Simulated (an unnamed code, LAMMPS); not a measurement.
# How settings change the result for glassy 61P2O5-28SrO-11Al2O3 (mol %) (97 atoms)

Aim: see how far forces, energy, pressure and gap of glassy 61P2O5-28SrO-11Al2O3 (mol %) (97 atoms) move when the settings change, and what each change costs. A setting counts as converged where the r.m.s. difference of forces stays under 1 % of the r.m.s. force.

Calculated with the unnamed code; Kohn-Sham DFT, PBE, PAW (set soft_2), plane waves.

## 1. The starting structure

The cell holds 97 atoms: 22 P, 5 Sr, 4 Al and 66 O. Its edges and angles: a = 11.092 Å, b = 11.092 Å, c = 11.092 Å, α = 90.0°, β = 90.0°, γ = 90.0°. 97 atoms (22 P, 5 Sr, 4 Al, 66 O) placed at random at 2.77 g/cm³, melted at 4000 K for 10 ps at fixed volume with the Morse and Coulomb pair potential with partial charges (Pedone, Malavasi, Menziani, Cormack and Segre, J. Phys. Chem. B 110, 11780 (2006)). Quenched from 4000 K to 300 K at 500 K/ps and fixed volume, held 10 ps at zero pressure.

Before any run, some limits are plain. The quench rate of 500 K/ps is many orders above laboratory rates, so the cell is likely richer in defects and strain than a real sample. The starting topology of bonds comes from the classical model, and needn't be the one that DFT or experiment would give. Only the Γ point is sampled in the main run, in a cell whose shortest periodic width is 11 Å.

## 2. Making the structure

A classical potential makes the cell, at a small fraction of what the same run would cost in DFT.

This step: classical MD, Morse and Coulomb pair potential with partial charges (Pedone, Malavasi, Menziani, Cormack and Segre, J. Phys. Chem. B 110, 11780 (2006)) (LAMMPS 22 Jul 2025 - Update 4).

in.lmp

```
# melt-quench of P22Sr5Al4O66
units metal
atom_style charge
boundary p p p
region box block 0 11.0979 0 11.0979 0 11.0979
create_box 4 box
mass 1 30.9738   # P
mass 2 87.6200   # Sr
mass 3 26.9815   # Al
mass 4 15.9990   # O
create_atoms 1 random 22 107768 NULL overlap 1.5 maxtry 2000
create_atoms 2 random 5 107775 NULL overlap 1.5 maxtry 2000
create_atoms 3 random 4 107782 NULL overlap 1.5 maxtry 2000
create_atoms 4 random 66 107789 NULL overlap 1.5 maxtry 2000
pair_style hybrid/overlay pedone 5.5 coul/long 8.0
pair_coeff * * coul/long
pair_coeff 1 4 pedone 0.831326 2.585833 1.800790 1   # P-O
pair_coeff 2 4 pedone 0.019623 1.886000 3.328330 3   # Sr-O
pair_coeff 3 4 pedone 0.361581 1.900442 2.164818 0.9   # Al-O
pair_coeff 4 4 pedone 0.042395 1.379316 3.618701 22   # O-O
set type 1 charge 3
set type 2 charge 1.2
set type 3 charge 1.8
set type 4 charge -1.2
kspace_style pppm 1.0e-4
neigh_modify delay 0 every 1 check yes
thermo_style custom step time temp pe press density
thermo_modify norm yes
timestep 0.002
thermo 100
min_style cg
minimize 1e-4 1e-4 200 2000
reset_timestep 0
velocity all create 4000 107769 mom yes dist gaussian
# [... 11 lines left out ...]
fix md all nvt temp 4000 300 0.2
run 3700 post no
unfix md
thermo 1666
fix md all npt temp 300 300 0.2 iso 0 0 2
run 5000 post no
unfix md
write_dump all custom glass.dump id type xs ys zs modify sort id
```

Run with:

```sh
lmp -in in.lmp -log none -nocite
```

Numbers of over 12 decimals in the logs are rounded to 6 here.

What it wrote:

```text
LAMMPS (22 Jul 2025 - Update 4)
Created orthogonal box = (0 0 0) to (11.0979 11.0979 11.0979)
Created 22 atoms
Created 5 atoms
Created 4 atoms
Created 66 atoms
PPPM initialization ...
  G vector (1/distance) = 0.38071723
  grid = 12 12 12
  estimated relative force accuracy = 8.0334401e-05
   Step          Time           Temp          PotEng         Press         Density
         0   0              0             -3.9257455      667345.26      2.773994
       100   0.2            0             -20.012813      14709.358      2.773994
       101   0.202          0             -20.014648      14823.591      2.773994
Minimization stats:
  Stopping criterion = energy tolerance
  Energy initial, next-to-last, final =
     -3.92574548433273  -20.0128128710807  -20.0146480755245
  Force two-norm initial, final = 376.94662 3.4651652
  Iterations, force evaluations = 101 143
[... 7 lines left out ...]
      1666   3.332          4320.6989     -19.559464     -12112.06       2.773994
      2499   4.998          3697.6377     -19.706477      18688.6        2.773994
      3332   6.664          4042.864      -19.73921       60216.747      2.773994
      4165   8.33           3919.0001     -19.669484      63206.081      2.773994
      4998   9.996          4433.7358     -19.693652      64482.226      2.773994
[... 2 lines left out ...]
   Step          Time           Temp          PotEng         Press         Density
[... 12 lines left out ...]
   Step          Time           Temp          PotEng         Press         Density
[... 1 line left out ...]
      9996   19.992         279.10345     -20.225953      3456.0462      2.8110692
     11662   23.324         324.99492     -20.228706     -7625.8685      2.7669949
     13328   26.656         256.75758     -20.231423     -10398.8        2.7703953
     14700   29.4           283.14648     -20.230749      51.812768      2.7781644
```

## 3. Plane-wave single point

This run is the reference for what follows, at a cutoff of 420 eV.

input.yaml

```yaml
crystal:
  lattice:
    - [11.09234, 0.0, 0.0]
    - [0.0, 11.09234, 0.0]
    - [0.0, 0.0, 11.09234]
  atoms:
    - { symbol: P, position: [0.42168, 0.49255, 0.64361] }
    - { symbol: P, position: [0.22494, 0.91284, 0.40971] }
    - { symbol: P, position: [0.44825, 0.81542, 0.96527] }
    - { symbol: P, position: [0.09013, 0.64054, 0.73732] }
    - { symbol: P, position: [0.9796, 0.30938, 0.7935] }
    - { symbol: P, position: [0.69205, 0.44258, 0.57523] }
    - { symbol: P, position: [0.31883, 0.35939, 0.0155] }
    - { symbol: P, position: [0.13614, 0.18466, 0.13593] }
    - { symbol: P, position: [0.83237, 0.97508, 0.38557] }
    - { symbol: P, position: [0.58268, 0.42027, 0.08921] }
    - { symbol: P, position: [0.94626, 0.22133, 0.33217] }
    - { symbol: P, position: [0.02591, 0.82325, 0.25865] }
    - { symbol: P, position: [0.72288, 0.11785, 0.04063] }
    - { symbol: P, position: [0.78094, 0.70154, 0.57711] }
    - { symbol: P, position: [0.95757, 0.55678, 0.28459] }
    - { symbol: P, position: [0.68783, 0.32335, 0.33172] }
    - { symbol: P, position: [0.3599, 0.76728, 0.58895] }
    - { symbol: P, position: [0.40475, 0.25408, 0.76909] }
    - { symbol: P, position: [0.30196, 0.43487, 0.38559] }
    - { symbol: P, position: [0.8416, 0.87812, 0.97168] }
    - { symbol: P, position: [0.24491, 0.6217, 0.96469] }
    - { symbol: P, position: [0.6465, 0.83222, 0.77404] }
    - { symbol: Sr, position: [0.56218, 0.01021, 0.48761] }
    - { symbol: Sr, position: [0.00352, 0.95084, 0.64847] }
    - { symbol: Sr, position: [0.91185, 0.54421, 0.00337] }
    - { symbol: Sr, position: [0.43869, 0.10172, 0.25111] }
    - { symbol: Sr, position: [0.64381, 0.72618, 0.23497] }
    - { symbol: Al, position: [0.70129, 0.2973, 0.83082] }
    - { symbol: Al, position: [0.04805, 0.43148, 0.52751] }
    - { symbol: Al, position: [0.04541, 0.06283, 0.88649] }
    - { symbol: Al, position: [0.32108, 0.98834, 0.7793] }
    - { symbol: O, position: [0.89771, 0.09169, 0.35382] }
    - { symbol: O, position: [0.02326, 0.47907, 0.19967] }
    - { symbol: O, position: [0.4402, 0.5207, 0.7837] }
    - { symbol: O, position: [0.22089, 0.09796, 0.19875] }
    - { symbol: O, position: [0.7204, 0.96046, 0.31398] }
    - { symbol: O, position: [0.81419, 0.19334, 0.10808] }
    - { symbol: O, position: [0.36931, 0.35197, 0.6796] }
    - { symbol: O, position: [0.82527, 0.55181, 0.24467] }
    - { symbol: O, position: [0.31874, 0.53663, 0.29861] }
    - { symbol: O, position: [0.99733, 0.88648, 0.14275] }
    - { symbol: O, position: [0.1784, 0.01608, 0.8192] }
    - { symbol: O, position: [0.60418, 0.94478, 0.71692] }
    - { symbol: O, position: [0.26208, 0.80487, 0.49461] }
    - { symbol: O, position: [0.48396, 0.79431, 0.53522] }
    - { symbol: O, position: [0.56085, 0.48337, 0.60913] }
    - { symbol: O, position: [0.34563, 0.85739, 0.69544] }
    - { symbol: O, position: [0.00087, 0.68802, 0.27474] }
    - { symbol: O, position: [0.82328, 0.29508, 0.32081] }
    - { symbol: O, position: [0.53187, 0.26853, 0.79796] }
    - { symbol: O, position: [0.81899, 0.97691, 0.5183] }
    - { symbol: O, position: [0.19261, 0.61022, 0.83647] }
    - { symbol: O, position: [0.07477, 0.35652, 0.88293] }
    - { symbol: O, position: [0.65878, 0.38635, 0.98048] }
    - { symbol: O, position: [0.98712, 0.17124, 0.79183] }
    - { symbol: O, position: [0.76336, 0.558, 0.59343] }
    - { symbol: O, position: [0.13615, 0.98961, 0.47157] }
    - { symbol: O, position: [0.03697, 0.22149, 0.22707] }
    - { symbol: O, position: [0.68689, 0.40689, 0.44316] }
    - { symbol: O, position: [0.28175, 0.48906, 0.99888] }
    - { symbol: O, position: [0.70213, 0.74866, 0.67969] }
    - { symbol: O, position: [0.22943, 0.2868, 0.09118] }
    - { symbol: O, position: [0.93145, 0.87982, 0.34709] }
    - { symbol: O, position: [0.71858, 0.34225, 0.66171] }
    - { symbol: O, position: [0.82166, 0.75818, 0.03206] }
    - { symbol: O, position: [0.7559, 0.86486, 0.85739] }
    - { symbol: O, position: [0.00118, 0.27354, 0.44565] }
    - { symbol: O, position: [0.57876, 0.55144, 0.11181] }
    - { symbol: O, position: [0.76956, 0.98365, 0.04004] }
    - { symbol: O, position: [0.99596, 0.35647, 0.66872] }
    - { symbol: O, position: [0.37343, 0.12968, 0.72842] }
    - { symbol: O, position: [0.07938, 0.13386, 0.0256] }
    - { symbol: O, position: [0.54712, 0.79102, 0.86778] }
    - { symbol: O, position: [0.11975, 0.77134, 0.70558] }
    - { symbol: O, position: [0.85706, 0.34529, 0.8465] }
    - { symbol: O, position: [0.9523, 0.92997, 0.91311] }
    - { symbol: O, position: [0.35176, 0.71398, 0.9635] }
    - { symbol: O, position: [0.59873, 0.13223, 0.09634] }
    [... 13 atom lines left out ...]
    - { symbol: O, position: [0.63305, 0.36618, 0.21115] }
    - { symbol: O, position: [0.36325, 0.6327, 0.62298] }
    - { symbol: O, position: [0.34217, 0.28661, 0.8932] }
    - { symbol: O, position: [0.34112, 0.31167, 0.33273] }
    - { symbol: O, position: [0.96236, 0.51352, 0.41745] }
    - { symbol: O, position: [0.39446, 0.93267, 0.91749] }
kpoints:
  mp_grid: { grid: [1, 1, 1] }
hamiltonian:
  xc: pbe
scf:
  occupations: { method: fixed }
output:
  forces: true
  stress: true
  populations: true
  dos:
    method: { smearing: { sigma: 0.1 } }
    de: 0.1
    projected: { site_lists: { Al: [Al], O: [O], P: [P], Sr: [Sr] } }
  eigenvalues: true
  write_density: true
  write_potential: true
  volumetric_format: npy
  elf: true
```

Run with:

```sh
dft run input.yaml --threads 4 --pin off --max-ram 8192MiB --backend cpu --events-out ev --progress --plain --runs-dir out
```

What it wrote:

```text
Engine: dft, x86_64-unknown-linux-gnu
Pseudopotentials: kind: paw
Pseudopotential: P, paw, valence charge 5, recommended cutoff 420 eV (normal), P.paw
Pseudopotential: Sr, paw, valence charge 10, recommended cutoff 420 eV (normal), Sr.paw
Pseudopotential: Al, paw, valence charge 3, recommended cutoff 420 eV (normal), Al.paw
Pseudopotential: O, paw, valence charge 6, recommended cutoff 420 eV (normal), O.paw
Functional definition: PBE
  parameter kappa = 0.804
  parameter beta = 0.066725
  exchange = pbe_x(kappa = kappa, mu = beta*pi^2/3)
  correlation = pbe_c(beta = beta)
Crystal: 97 atoms, lattice volume = 1364.802 Å³
Basis set: ecut = 420 eV, 26745 PW (Γ), exchange–correlation on 150×150×150 points (8 copies of the dense FFT grid, shifted against one another)
Bands: 381, of which v1, the nominal top of the filled ones, is band 284 counted from 1 (283 counted from 0)
Symmetry: 1 space group operations
Space group: P1 (ITA 1), of the structure as read, at distance tolerance 1.1e-4 Å
k-points: 1
Non-local potential: P, projectors of the file, l = 0: 2, l = 1: 2, l = 2: 2
Non-local potential: Sr, projectors of the file, l = 0: 3, l = 1: 2, l = 2: 2
Non-local potential: Al, projectors of the file, l = 0: 2, l = 1: 2, l = 2: 1
Non-local potential: O, projectors of the file, l = 0: 2, l = 1: 2, l = 2: 1
PAW form: soft (Blöchl's): semilocal exchange-correlation on the pseudo side does not see the compensation charge
PAW one-centre angular grid: P, 110 points (default); XC on 64 Gauss nodes
PAW one-centre angular grid: Sr, 110 points (default); XC on 64 Gauss nodes
PAW one-centre angular grid: Al, 110 points (default); XC on 64 Gauss nodes
PAW one-centre angular grid: O, 110 points (default); XC on 64 Gauss nodes
Initial density: superposition of atomic densities (neutral atoms: chi_scale 0, normalization atom), corrected by the library's trained network
Initial wavefunctions: pseudopotential atomic-orbital guess
Functional: x = pbe(κ = 0.804, μ = 0.219515), c = pbe(β = 0.066725)
SCF iter   1: F=—  HF=-73988.582599 eV  |F-HF|=—  |Δ(HF+E_count)|=         —  Δρ=5.91e-3  dr2=9.14e-1  ethr=1.77e-3  ⟨swp⟩=8.0  Hψ=1558  notcnv=0  defer=95
preconditioner: auto → Resta (q_TF=auto, 2.357 Å⁻¹)  ε∞=3.1  [insulator: Δε(μ)=2.227 eV  Ē_g=16.282 eV  n_scr=304 (ndim 8)  ℏωp=23.7 eV  f_vac=0.171  ε∞_Penn≈3.1]
SCF iter   2: F=—  HF=-73988.355980 eV  |F-HF|=—  |Δ(HF+E_count)|=   2.27e-1  Δρ=3.10e-3  dr2=2.17e-1  ethr=1.61e-4  ⟨swp⟩=3.0  Hψ=682  notcnv=0  defer=95
SCF iter   3: F=—  HF=-73988.299594 eV  |F-HF|=—  |Δ(HF+E_count)|=   5.64e-2  Δρ=1.39e-3  dr2=6.88e-2  ethr=3.82e-5  ⟨swp⟩=3.0  Hψ=662  notcnv=0  defer=95
SCF iter   4: F=—  HF=-73988.276317 eV  |F-HF|=—  |Δ(HF+E_count)|=   2.33e-2  Δρ=7.23e-4  dr2=8.29e-3  ethr=1.21e-5  ⟨swp⟩=4.0  Hψ=531  notcnv=0  defer=95
SCF iter   5: F=—  HF=-73988.275288 eV  |F-HF|=—  |Δ(HF+E_count)|=   1.03e-3  Δρ=4.25e-4  dr2=2.30e-3  ethr=1.46e-6  ⟨swp⟩=3.0  Hψ=667  notcnv=0  defer=95
SCF iter   6: F=—  HF=-73988.275148 eV  |F-HF|=—  |Δ(HF+E_count)|=   1.40e-4  Δρ=1.33e-4  dr2=2.24e-4  ethr=4.04e-7  ⟨swp⟩=3.0  Hψ=538  notcnv=0  defer=95
SCF iter   7: F=—  HF=-73988.275166 eV  |F-HF|=—  |Δ(HF+E_count)|=   1.80e-5  Δρ=6.62e-5  dr2=5.53e-5  ethr=3.94e-8  ⟨swp⟩=3.0  Hψ=613  notcnv=0  defer=95
SCF iter   8: F=—  HF=-73988.272832 eV  |F-HF|=—  |Δ(HF+E_count)|=   2.33e-3  Δρ=1.66e-5  dr2=4.25e-6  ethr=9.73e-9  ⟨swp⟩=3.0  Hψ=609  notcnv=0  defer=94
SCF iter   9: F=—  HF=-73988.272836 eV  |F-HF|=—  |Δ(HF+E_count)|=   3.53e-6  Δρ=1.05e-5  dr2=1.30e-6  ethr=7.48e-10  ⟨swp⟩=3.0  Hψ=561  notcnv=0  defer=94
SCF iter  10: F=—  HF=-73988.272836 eV  |F-HF|=—  |Δ(HF+E_count)|=   1.38e-7  Δρ=4.55e-6  dr2=2.78e-7  ethr=2.29e-10  ⟨swp⟩=3.0  Hψ=641  notcnv=0  defer=94
SCF iter  11: F=-73988.272836 eV  HF=-73988.272836 eV  |F-HF|=1.52e-8  |Δ(HF+E_count)|=   7.70e-8  Δρ=1.29e-6  dr2=2.73e-8  ethr=1.76e-11  ⟨swp⟩=33.0  Hψ=4821  notcnv=0
SCF 1 converged in 11 iterations: F = -73988.272836 eV  dr2 = 2.73e-8
  greatest PAW one-centre occupation: 0.987 electrons in one spin orbital (limit 2), on the Sr atom at site 23 (counted from 0), in its partial waves of l = 0
SCF converged after 11 iterations
Free energy (F): -73988.272836 eV
Harris-Foulkes:  -73988.272836 eV  (|F-HF|=1.52e-8)
Internal energy: -73988.272836 eV  (E = F + TS)
E sigma→0 (E₀):  -73988.272836 eV
Fermi energy:    5.324507 eV
--- Per-component energies (eV) ---
  E_band       = -3119.155028
  E_kinetic    = 14801.109576
  E_local      = -41166.190998  (includes V_loc(G=0)·N_el)
  E_nonlocal   = 4889.514612
  E_hartree    = 14849.115298
  E_xc         = -7297.830251
  E_vxc        = -8541.629177  (∫ρ·V_xc dr)
  E_paw        = -38348.762230  (= ΣΔE_a)
  E_vpaw       = -2800.363311  (= ΣTr[D̂ρ^β])
  E_aug_tail   = 0.167165  (compensation charges beyond the density's cutoff)
  E_ewald      = -21715.396008
  E_smearing   = -0.000000  (= −TS)
  E_closure    = -0.000000  (closes the sum)
  Σ components = -73988.272836   (vs F -73988.272836, Δ=0.00e0)
--- Forces (eV/Å), atoms counted from 1 ---
  atom   1  P     -1.03292432     0.70670945     2.25112418
  atom   2  P      0.16108916     0.19564838     2.96081989
  atom   3  P     -0.01388071     3.15574213     1.88885163
  atom   4  P     -2.14105413     2.34361103    -0.59170440
  atom   5  P      2.89700686     2.26039499     2.84431583
  atom   6  P     -3.19206099     0.70180929     3.46886414
  atom   7  P      1.62846265    -0.90705956    -2.27418651
  atom   8  P      2.39551142    -4.49268465     0.01810674
  atom   9  P      0.13257696    -2.46410153    -0.00094664
  atom  10  P      1.39621688     2.07328427    -2.23711022
  atom  11  P     -0.37003717     1.27933133     3.24598089
  atom  12  P     -2.89918769     1.76690096    -3.32398428
  atom  13  P      0.92373582     2.93875401     3.79922265
  atom  14  P      3.62228603     1.17230700    -5.43153841
[...]
atom  96  O     -0.57532686     0.84168734     0.28162542
  atom  97  O     -0.59911733     0.35976199    -0.00151888
  max |Σ_I F_I| component: 1.47e-4 eV/Å
--- Stress (GPa, compression-positive) ---
        3.134568      -0.398846       0.348497
       -0.398845       2.692421      -0.396300
        0.348502      -0.396301       1.670830
  P = ⅓ Tr σ = 2.4993 GPa (24.993 kbar)
--- Band table (eV) ---
  k-point 0: bands = ["-31.1425", "-30.2054", "-30.1134", "-29.4828", [... 365 levels ...], "12.8919", "12.9256", "12.9352", "12.9623", "13.0339", "13.0910", "13.1123", "13.1471", "13.2475", "13.3065", "13.3414", "13.3630"]
--- Löwdin populations: 97 sites ---
  site symbol       q [e]
     0      P      2.8846
     1      P      2.7606
     2      P      2.7546
[...]
96      O      6.7958
  spilling = 0.017045 (of n_electrons = 568.000000)
```

Elapsed: 59 s, on 4 threads of AMD EPYC 7R43, shared host; peak memory 1.8 GiB.

In the SCF lines HF is the Harris–Foulkes energy and dr2 the Hartree energy of the density residual, in eV; the loop may stop once dr2 is under the threshold and the program's other checks hold. Hψ counts applications of the Hamiltonian.

The run gave:

| Quantity | Value |
| --- | --- |
| free energy | -73988.2728 eV |
| free energy per atom | -762.7657 eV/atom |
| SCF cycles | 11 |
| pressure | 2.499 GPa |
| r.m.s. force component | 1.627 eV/Å |
| longest force | 6.633 eV/Å |
| Fermi energy | 5.325 eV |
| gap (highest filled to lowest empty level) | 0.9929 eV |
| spilling of the projection | 0.01705 |

The r.m.s. force component of 1.6 eV/Å and the pressure of 2.5 GPa set the scale for the differences below.

(Continued in part 2 of 3.)

[Logs are printed without paths, hosts, clocks, repeated set-up lines and the standing remarks that a program may print on its own settings, such as how far it seeks lower states.]

[Hosts, paths, dates, database ids (printed as entryN), source tags and the programs' standing remarks are cut or masked in the printed files.]
